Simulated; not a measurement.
```
CELL_PARAMETERS angstrom
5.30000 0.00000 0.00000
0.00000 6.52000 0.00000
0.00000 0.00000 7.86000
ATOMIC_POSITIONS crystal
Cd 0.50000 0.00000 0.50000
Cd 0.50000 0.50000 0.50000
Zr 0.00000 0.00000 0.00000
Zr 0.50000 0.00000 0.00000
Zr 0.00000 0.00000 0.50000
```

Question: What reflectivity and colour does the program, LDA, independent particles, without spin-orbit coupling, line width 0.1 eV (Gaussian), carrier damping 0.03 eV give for this metal?

Answer: Reflectivity along the first axis:

```
E (eV)  R (%)
  1.00   82.2
  1.25   85.9
  1.50   86.4
  1.75   85.5
  2.00   80.6
  2.25   82.7
  2.50   82.0
  2.75   74.9
  3.00   70.6
  3.25   75.9
  3.50   80.5
  3.75   73.3
  4.00   68.1
  4.25   63.8
  4.50   64.9
  4.75   65.6
  5.00   66.6
```

The colour is light grey: CIE x = 0.317, y = 0.339, luminous reflectivity 55 % under D65, from the mean over the axes. The mesh is 4×4×4, and the carriers' damping is typed.

Measured cost of the runs behind these results (Zr3Cd2, 5 atoms, k-mesh 4×4×3, cutoff 420 eV), all on 4 threads of Arm Neoverse V2, shared host:

| run | level | dense mesh | wall time |
| --- | --- | --- | --- |
| SCF and bands | PBE | – | 7.2 s |
| SCF and optical response | LDA | 4×4×4 | 4.6 min |

[Logs are printed without paths, hosts, clocks, repeated set-up lines and the standing remarks that a program may print on its own settings, such as how far it seeks lower states.]
